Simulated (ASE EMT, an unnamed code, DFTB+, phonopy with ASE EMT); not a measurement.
# AlPt (Pm-3m): a ladder of cost for phonons, part 2 of 4

Aim: how near do cheap force models come to DFT for the phonons of AlPt (Pm-3m)?

unnamed code; DFT LDA, scalar-relativistic, plane waves, PAW (first level; the others are named where they enter).

So far. Step 4 (Relaxing the cell and atoms): Little changed from the start: no atom moved by 0.005 Å and no cell edge by 0.1 %. Step 5 (Tight relaxation): The pressure is down to 0.002 GPa, small enough for phonons.

**6. Linear response in the unnamed code**

Linear response needs no supercell and no finite shift, so it serves as the reference.

Contents of input.yaml:

```yaml
crystal:
  lattice:
    - [3.0387852315, 0.0, 0.0]
    - [0.0, 3.0387852315, 0.0]
    - [0.0, 0.0, 3.0387852315]
  atoms:
    - { symbol: Al, position: [0.0, 0.0, 0.0] }
    - { symbol: Pt, position: [0.5, 0.5, 0.5] }
kpoints:
  mp_grid: { grid: [12, 12, 12] }
hamiltonian:
  xc: lda
scf:
  occupations: { method: methfessel_paxton, width: 0.15 }
output:
  eigenvalues: true
phonons:
  method: dfpt
  qmesh: [3, 3, 3]
  temperatures: { t_max: 1000, t_step: 50 }
  qpath:
    path:
      - [[0.0, 0.0, 0.0], [0.0, 0.5, 0.0], [0.5, 0.5, 0.0], [0.0, 0.0, 0.0], [0.5, 0.5, 0.5], [0.0, 0.5, 0.0]]
      - [[0.5, 0.5, 0.5], [0.5, 0.5, 0.0]]
    npoints: 12
```

Started as:

```sh
$ dft run input.yaml --threads 2 --pin off --max-ram 5120MiB --backend cpu --events-out ev --progress --plain --runs-dir out
```

Numbers of over 12 decimals in the logs are rounded to 6 here.

What it wrote:

```text
[...]
Crystal: 2 atoms, lattice volume = 28.061 Å³
Basis set: ecut = 420 eV, 515 PW (Γ), exchange–correlation on 48×48×48 points (8 copies of the dense FFT grid, shifted against one another)
Bands: 15, of which v1, the nominal top of the filled ones, is band 11 counted from 1 (10 counted from 0)
Symmetry: 48 space group operations
k-points: 84 of 1728
[...]
SCF iter   1: F=—  HF=-12759.772930 eV  |F-HF|=—  |Δ(HF+E_count)|=         —  Δρ=4.19e-3  dr2=1.82e-3  ethr=1.77e-3  ⟨swp⟩=5.1  Hψ=6143  notcnv=0
[...]
SCF iter   7: F=-12759.773420 eV  HF=-12759.773420 eV  |F-HF|=7.28e-12  |Δ(HF+E_count)|=  3.46e-11  S|Δr|=    0.00e0  Δρ=1.66e-7  dr2=7.89e-12  ethr=1.00e-12  ⟨swp⟩=5.9  Hψ=5201  notcnv=0
SCF 1 converged in 7 iterations: F = -12759.773420 eV  dr2 = 7.89e-12
[...]
phonons: the bands overlap, so this run is a metal and interpolates without the dipole-dipole term. If the crystal is really an insulator or semiconductor, its LO-TO splitting is missing
NSCF: frozen V_eff on 84 k-points
[...]
DFPT response loops at q = (0, 0, 0) (fractional): preconditioner auto → Kerker (q_TF=auto, 2.600 Å⁻¹) (partly filled bands, converged f_vac=0.000); β = 1.00, the filter's whole step (`scf.mixing.beta` (0.50) is not read by the response loops under this deck's `scf.mixing.preconditioner`; to damp them name `kerker` or `kerker_dos`, under which they read `scf.mixing.beta`, and type it under 1.00, their step now; both keys bind the ground state too); Broyden in place of MSR1
[...]
SCF converged after 7 iterations
[...]
Free energy (F): -12759.773420 eV
[...]
Internal energy: -12759.773492 eV  (E = F + TS)
E sigma→0 (E₀):  -12759.773438 eV
Entropy (-TS):   0.000072 eV (0.036 meV/atom)
Fermi energy:    17.771664 eV
[...]
--- Band table (eV; the first three rows and the last of 84) ---
  k-point 0: bands = [... 7 lower, 14.9762, 14.9762, 14.9762, 21.6561, 21.6561, 21.6561, 26.9740, 26.9740]
  k-point 1: bands = [... 7 lower, 14.8411, 14.8411, 14.9903, 20.9100, 21.8988, 21.8988, 26.7041, 27.2926]
  k-point 2: bands = [... 7 lower, 14.5060, 14.5060, 15.0291, 19.4743, 22.5561, 22.5561, 26.0297, 27.5455]
  k-point 83: bands = [... 7 lower, 16.3918, 16.3918, 18.4380, 19.4708, 19.4708, 19.4708, 22.8188, 24.0932]
--- Phonons (Γ-DFPT): 2 representative perturbations + reference (Σ response iterations 7) ---
  ASR residual: 1.001e-4 → 0.000e0 eV/Å²; symmetrization residual: 6.201e-9 eV/Å²
  ASR residual per site (eV/Å²): 1.54e-5 1.00e-4
  Γ frequencies (cm⁻¹): 0.00 0.00 0.00 225.18 225.18 225.18
--- Phonons (arbitrary-q DFPT): 4 irreducible q on the 3×3×3 mesh ---
  q = [0.0000, 0.0000, 0.0000] (star 1, of the zone-centre solve; hermiticity 2.81e-9, symmetrization 1.03e-12): -0.00 0.00 0.00 225.18 225.18 225.18
  q = [0.0000, 0.0000, 0.3333] (star 6, 4 solved perturbations in 1848 linear systems a pass and spin channel, the states on 588 of 1728 k-point pairs; hermiticity 1.39e-7, symmetrization 6.19e-12): 53.38 53.38 86.94 241.80 241.80 329.20
[...]
q = [0.3333, 0.3333, 0.3333] (star 8, 2 solved perturbations on 936 of 1728 k-point pairs; hermiticity 1.92e-7, symmetrization 3.41e-13): 40.52 54.30 54.30 283.71 285.76 285.76
  sum rule: each row above includes the acoustic sum rule's correction from the zone centre's row sums; it moved no ω² by more than (0.39 cm⁻¹)²
  mesh force constants: q→R imaginary residual 1.80e-16; ASR residual 1.001e-4 → 0.000e0 eV/Å²; symmetrization residual 3.553e-15 eV/Å²
  interpolated dispersion: 74 rows × 6 modes
  density of states and harmonic sums: on the 21×21×21 q-mesh, interpolated from the force constants of a 3×3×3 supercell (no non-analytic term)
  largest difference from the sums on the solved wave vectors: F 1.27e-1 eV, S 1.60e-4 and C_V 3.40e-5 eV/K
  zero-point energy: 0.059585 eV/cell   skipped modes (ω ≤ 0): 56, of them read as no rigid motion or as one in doubt: 53 (1.736e-1 modes/cell left out, lowest -40.20 cm⁻¹)   left out of the sums: 2.90e-2 of the cell's modes: C_V's classical limit lies that fraction below 3 k_B per atom; for a crystal, a wire or a layer, F and S can be off by more, and a phonons.interpolated_qmesh denser along its periods is the remedy for the sampling
```

The job ended after 89 s (2 threads of Intel Xeon Platinum 8488C (Sapphire Rapids), shared host; peak memory 1.3 GiB).

Numbers from this step:

- sum-rule residual before enforcement: 1.00e-4 eV/Å²
- lowest frequency on the path: -40.49 cm⁻¹
- share of modes beyond 3i cm⁻¹ on the dense interpolated mesh: 0.0268
- highest optical zone-centre mode (no LO-TO term): 225.2 cm⁻¹
- lowest optical zone-centre mode: 225.2 cm⁻¹
- lowest mode on the q mesh (acoustic ones at the zone centre apart): -27.39 cm⁻¹

Frequencies (cm⁻¹) at each irreducible wavevector; negative means imaginary. Frequencies by wavevector:

```
       q (fractions)  star  mode 1  mode 2  mode 3  mode 4  mode 5  mode 6
               0 0 0     1       0       0       0   225.2   225.2   225.2
          0 0 0.3333     6   53.38   53.38   86.94   241.8   241.8   329.2
     0 0.3333 0.3333    12  -27.39    53.7   60.05   228.7   274.8   309.2
0.3333 0.3333 0.3333     8   40.52    54.3    54.3   283.7   285.8   285.8
```

No LO-TO term; unit eigenvectors of the mass-weighted matrix. The modes at Γ (shares of kinetic energy by element, %):

```
mode  frequency (cm⁻¹)  symmetry  Al %  Pt %
   1               0.0       T1u    12    88
   2               0.0       T1u    12    88
   3               0.0       T1u    12    88
   4             225.2       T1u    88    12
   5             225.2       T1u    88    12
   6             225.2       T1u    88    12
```

Displacements in mode 4 (225.2 cm⁻¹), the largest set to 1:
```
Al1  1.00  0.00  0.00
Pt2 -0.14  0.00  0.00
```

The lowest mode on the 3×3×3 mesh, acoustic ones at Γ apart, is imaginary, 27i cm⁻¹.

**7. Displaced cells, DFTB+ GFN1-xTB**

Moving one atom of a 3×3×3 supercell by 0.02 Å and reading all forces gives a row of force constants; symmetry keeps the number of cells small. Extended tight binding keeps a minimal basis and fitted matrix elements, to save cost against DFT; its parameters were fitted to molecules.

This step: GFN1-xTB tight binding, periodic (DFTB+ 25.1).

Contents of forces.py:

```python
import os
import numpy as np
from ase.io import read, write
from ase.units import Rydberg
from ase.calculators.dftb import Dftb
from glob import glob

def calculator(label):
    return Dftb(label=label, directory=label, kpts={'size': (4, 4, 4), 'gamma': True}, Hamiltonian_='xTB', Hamiltonian_Method='GFN1-xTB', Hamiltonian_SCCTolerance=1e-8, Hamiltonian_MaxSCCIterations=200, Hamiltonian_Filling='Fermi { Temperature [K] = 1160 }', Hamiltonian_Mixer='Broyden { MixingParameter = 0.1 }')

forces = []
for name in sorted(glob('POSCAR-*')):
    atoms = read(name, format='vasp')
    atoms.calc = calculator(name.replace('POSCAR', 'disp'))
    forces.append(atoms.get_forces())
    print(name, 'energy', round(atoms.get_potential_energy(), 6), 'eV  largest force', round(float(abs(forces[-1]).max()), 5), 'eV/A', flush=True)
np.save('forces.npy', np.array(forces))
```

Contents of POSCAR:

```
Al Pt
 1.0000000000000000
     3.0387852314999999    0.0000000000000000    0.0000000000000000
     0.0000000000000000    3.0387852314999999    0.0000000000000000
     0.0000000000000000    0.0000000000000000    3.0387852314999999
 Al  Pt 
   1   1
Direct
  0.0000000000000000  0.0000000000000000  0.0000000000000000
  0.4999999999999999  0.4999999999999999  0.4999999999999999
```

Contents of displace.py:

```python
import phonopy
from phonopy.interface.calculator import read_crystal_structure, write_supercells_with_displacements
cell, info = read_crystal_structure('POSCAR', interface_mode='vasp')
ph = phonopy.Phonopy(cell, supercell_matrix=[3, 3, 3], primitive_matrix='P')
ph.generate_displacements(distance=0.02)
write_supercells_with_displacements('vasp', ph.supercell, ph.supercells_with_displacements)
ph.save('phonopy_disp.yaml')
print(len(ph.supercells_with_displacements), 'displaced supercells of', len(ph.supercell), 'atoms')
```

Started as:

```sh
$ python displace.py
$ OMP_NUM_THREADS=2 python forces.py
```

What it wrote:

```text
POSCAR-001 energy -4235.317943 eV  largest force 0.12082 eV/A
```

The run was cut off at its time limit.

The time allotted to this level ran out, so this level gives no phonons.

**8. The level's own cell, DFTB+ GFN1-xTB**

A level has its own equilibrium cell, which is sought here; levels that aren't relaxed below take the first one's cell. 

Contents of relax.py:

```python
import os
import numpy as np
from ase.io import read, write
from ase.units import Rydberg
from ase.calculators.dftb import Dftb
from ase.constraints import FixSymmetry
from ase.optimize import BFGS
from ase.filters import FrechetCellFilter

def calculator(label):
    return Dftb(label=label, directory=label, kpts={'size': (12, 12, 12), 'gamma': True}, Hamiltonian_='xTB', Hamiltonian_Method='GFN1-xTB', Hamiltonian_SCCTolerance=1e-8, Hamiltonian_MaxSCCIterations=200, Hamiltonian_Filling='Fermi { Temperature [K] = 1160 }', Hamiltonian_Mixer='Broyden { MixingParameter = 0.1 }')

atoms = read('POSCAR')
atoms.set_constraint(FixSymmetry(atoms))
atoms.calc = calculator('relax')
opt = BFGS(FrechetCellFilter(atoms), trajectory='relax.traj')
if not opt.run(fmax=0.002, steps=60):
    raise RuntimeError('relaxation not converged')
print('cell', atoms.cell.cellpar().round(4), 'volume per atom', round(atoms.get_volume() / len(atoms), 4))
atoms.set_constraint()
if not os.environ.get('OMPI_COMM_WORLD_RANK', '0').strip('0'):
    write('POSCAR_relaxed', atoms, format='vasp', direct=True, parallel=False)
```

POSCAR is that of step 7.

Started as:

```sh
$ OMP_NUM_THREADS=2 python relax.py
```

What it wrote:

```text

```

The run was cut off at its time limit.

The time allotted to this level ran out, so this level gives no phonons.

**9. Displaced cells, DFTB+ GFN2-xTB**

Extended tight binding keeps a minimal basis and fitted matrix elements, to save cost against DFT; its parameters were fitted to molecules.

This step: GFN2-xTB tight binding, periodic (DFTB+ 25.1).

forces.py: that of step 7 with these lines changed.

```diff
@@ -8,3 +8,3 @@
 def calculator(label):
-    return Dftb(label=label, directory=label, kpts={'size': (4, 4, 4), 'gamma': True}, Hamiltonian_='xTB', Hamiltonian_Method='GFN1-xTB', Hamiltonian_SCCTolerance=1e-8, Hamiltonian_MaxSCCIterations=200, Hamiltonian_Filling='Fermi { Temperature [K] = 1160 }', Hamiltonian_Mixer='Broyden { MixingParameter = 0.1 }')
+    return Dftb(label=label, directory=label, kpts={'size': (4, 4, 4), 'gamma': True}, Hamiltonian_='xTB', Hamiltonian_Method='GFN2-xTB', Hamiltonian_SCCTolerance=1e-8, Hamiltonian_MaxSCCIterations=200, Hamiltonian_Filling='Fermi { Temperature [K] = 1160 }', Hamiltonian_Mixer='Broyden { MixingParameter = 0.1 }')
```

POSCAR is that of step 8.

displace.py is that of step 7.

Started as:

```sh
$ python displace.py
$ OMP_NUM_THREADS=2 python forces.py
```

What it wrote:

```text

```

The run was cut off at its time limit.

The time allotted to this level ran out, so this level gives no phonons.

**10. Relaxing the cell, ASE EMT EMT**

A level has its own equilibrium cell, which is sought here; levels that aren't relaxed below take the first one's cell. A fitted potential has no electrons, so forces cost next to nothing and the supercell can be larger; its curvature is only as good as its fit.

This step: effective-medium theory potential (ASE EMT 3.29).

relax.py: that of step 8 with these lines changed.

```diff
@@ -4,3 +4,3 @@
 from ase.units import Rydberg
-from ase.calculators.dftb import Dftb
+from ase.calculators.emt import EMT
 from ase.constraints import FixSymmetry
@@ -10,3 +10,3 @@
 def calculator(label):
-    return Dftb(label=label, directory=label, kpts={'size': (12, 12, 12), 'gamma': True}, Hamiltonian_='xTB', Hamiltonian_Method='GFN1-xTB', Hamiltonian_SCCTolerance=1e-8, Hamiltonian_MaxSCCIterations=200, Hamiltonian_Filling='Fermi { Temperature [K] = 1160 }', Hamiltonian_Mixer='Broyden { MixingParameter = 0.1 }')
+    return EMT()
```

POSCAR is that of step 9.

Started as:

```sh
$ python relax.py
```

What it wrote:

```text
[clock times left out]
Step          Energy          fmax
BFGS:    0        0.589408        1.947137
BFGS:    1        0.451676        1.356390
BFGS:    2        0.305234        0.131599
BFGS:    3        0.304332        0.046428
BFGS:    4        0.304212        0.001373
cell [ 3.1894  3.1894  3.1894 90.     90.     90.    ] volume per atom 16.2219
```

The job ended after 0.65 s (1 thread).

Relaxation path:

```
step  energy less that of the first step (eV)  volume (Å³)
   1                                   0.0000        28.06
   2                                  -0.1377        29.26
   3                                  -0.2842        32.20
   4                                  -0.2851        32.53
   5                                  -0.2852        32.44
```

```
conventional cell, symmetrised  before  after   change
                         a (Å)   3.039  3.189   +5.0 %
                         b (Å)   3.039  3.189   +5.0 %
                         c (Å)   3.039  3.189   +5.0 %
              volume (Å³/atom)   14.03  16.22  +15.6 %
```

The relaxed structure:

```xyz
2
Lattice="3.1894 0.0000 0.0000 0.0000 3.1894 0.0000 0.0000 0.0000 3.1894" Properties=species:S:1:pos:R:3 pbc="T T T"
Al    0.0000    0.0000    0.0000
Pt    1.5947    1.5947    1.5947
```

Numbers from this step:

```
volume per atom : 16.22 Å³
```

Its volume is 15.6 % above that of the first level.

**11. Displaced cells, ASE EMT EMT (own cell)**

Contents of forces.py:

```python
import os
import numpy as np
from ase.io import read, write
from ase.units import Rydberg
from ase.calculators.emt import EMT
from glob import glob

def calculator(label):
    return EMT()

forces = []
for name in sorted(glob('POSCAR-*')):
    atoms = read(name, format='vasp')
    atoms.calc = calculator(name.replace('POSCAR', 'disp'))
    forces.append(atoms.get_forces())
    print(name, 'energy', round(atoms.get_potential_energy(), 6), 'eV  largest force', round(float(abs(forces[-1]).max()), 5), 'eV/A', flush=True)
np.save('forces.npy', np.array(forces))
```

Contents of POSCAR:

```
Al Pt
 1.0000000000000000
     3.1894105999999978    0.0000000000000000    0.0000000000000000
     0.0000000000000000    3.1894105999999978    0.0000000000000000
     0.0000000000000000    0.0000000000000000    3.1894105999999978
 Al  Pt 
   1   1
Direct
  0.0000000000000000  0.0000000000000000  0.0000000000000000
  0.5000000000000000  0.5000000000000000  0.5000000000000000
```

displace.py is that of step 9.

Started as:

```sh
$ python displace.py
$ python forces.py
```

What it wrote:

```text
POSCAR-001 energy 8.21512 eV  largest force 0.13997 eV/A
POSCAR-002 energy 8.21496 eV  largest force 0.124 eV/A
```

It took 0.57 s on 1 thread.

The largest force components lie between 0.12 and 0.14 eV/Å.

(Part 2 of 4 ends here.)

[Host names and launcher messages were left out of these logs when they were recorded.]

[Logs are printed without paths, hosts, clocks, repeated set-up lines and the standing remarks that a program may print on its own settings, such as how far it seeks lower states.]

[Hosts, paths, dates, database ids (printed as entryN), source tags and the programs' standing remarks are cut or masked in the printed files.]
